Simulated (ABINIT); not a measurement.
Two runs on SnS2 (Berndtite-2T).

The database entry behind the starting cell differs from later determinations by our own check (c about 0.5 % short), so it need not match the best structure at ambient conditions.

Symmetry: P-3m1, No. 164, trigonal system. The conventional cell has a = 3.639 Å, b = 3.639 Å, c = 5.868 Å, α = 90.00°, β = 90.00°, γ = 120.00°. Sn has 6 S at 2.56 Å nearest. Nearest to S lie 3 Sn at 2.56 Å. Farther neighbours and most contacts between anions are not listed.

```
Sn S
1.0
     3.63900    0.00000    0.00000
    -1.81950    3.15147    0.00000
     0.00000    0.00000    5.86800
Sn S
1 2
Direct
  0.00000 0.00000 0.00000
  0.33333 0.66667 0.25000
  0.66667 0.33333 0.75000
```

The cell and positions come from the Crystallography Open Database and are kept as given unless a step says otherwise.

The first (ABINIT, G0W0 on LDA, norm-conserving files, 3×3×2 mesh, 143 bands, screening to 166 eV, Godby-Needs plasmon pole) moved the gap on the mesh from 1.72 eV to 2.84 eV.

What gap does the second give (ABINIT, QSGW on LDA, norm-conserving files, 3×3×2 mesh, 143 bands, screening to 166 eV, Godby-Needs plasmon pole, carried to self-consistency)?

3.09 eV, that is +0.25 eV from the first. Updating levels and orbitals weakens the screening, and without vertex terms the gap overshoots.

A denser mesh or path gives a starting gap of 1.23 eV: the GW mesh misses a band edge, so its gaps are not the fundamental one.

The 3×3×2 mesh is coarse for this cell, which bears on the long-range parts of exchange and screening.

Wall times in the study that this comes from, which may hold more runs than are used here (ABINIT, LDA, SnS2, 3 atoms, cutoff 38 Ha), all on 8 MPI ranks of Arm Neoverse V2, shared host:

| run | k-mesh | bands | screening cutoff | frequencies | runs | wall time |
| --- | --- | --- | --- | --- | --- | --- |
| SCF | 6×6×4 | – | – | – | 1 | 12 s |
| states at fixed density | 3×3×2 | 151 | – | – | 1 | 80 s |
| screening | 3×3×2 | 143 | 6.1 Ha | plasmon pole | 1 | 15 s |
| G0W0 self-energy | 3×3×2 | 143 | 6.1 Ha | plasmon pole | 1 | 6.2 s |
| QSGW self-energy, one cycle | 3×3×2 | 143 | 6.1 Ha | plasmon pole | 6 | 43 s each |
| screening, one cycle | 3×3×2 | 143 | 6.1 Ha | plasmon pole | 9 | 6.4 to 11 s each |

Each time is that of one step. Some steps read the files of earlier runs, which need not all be listed here.

[Paths, hosts, dates, memory and timing lines, banners, echoed tables and standing remarks are left out of the program output.]

[Logs are printed without paths, hosts, clocks, repeated set-up lines and the standing remarks that a program may print on its own settings, such as how far it seeks lower states.]

[Runs of the session that timed out or met a known fault of the program may be left out.]

[Hosts, paths, dates, database ids (printed as entryN), source tags and the programs' standing remarks are cut or masked in the printed files.]

[G0W0 gaps are taken among the corrected bands and points alone; a level outside them can change the order at an edge.]

[Where the unnamed code stands beside ABINIT at settings called matched, ABINIT's density can come from a denser mesh and the files from another edition; pairs whose starting gaps differed by over 0.03 eV were left out, so agreement reads better than it is.]
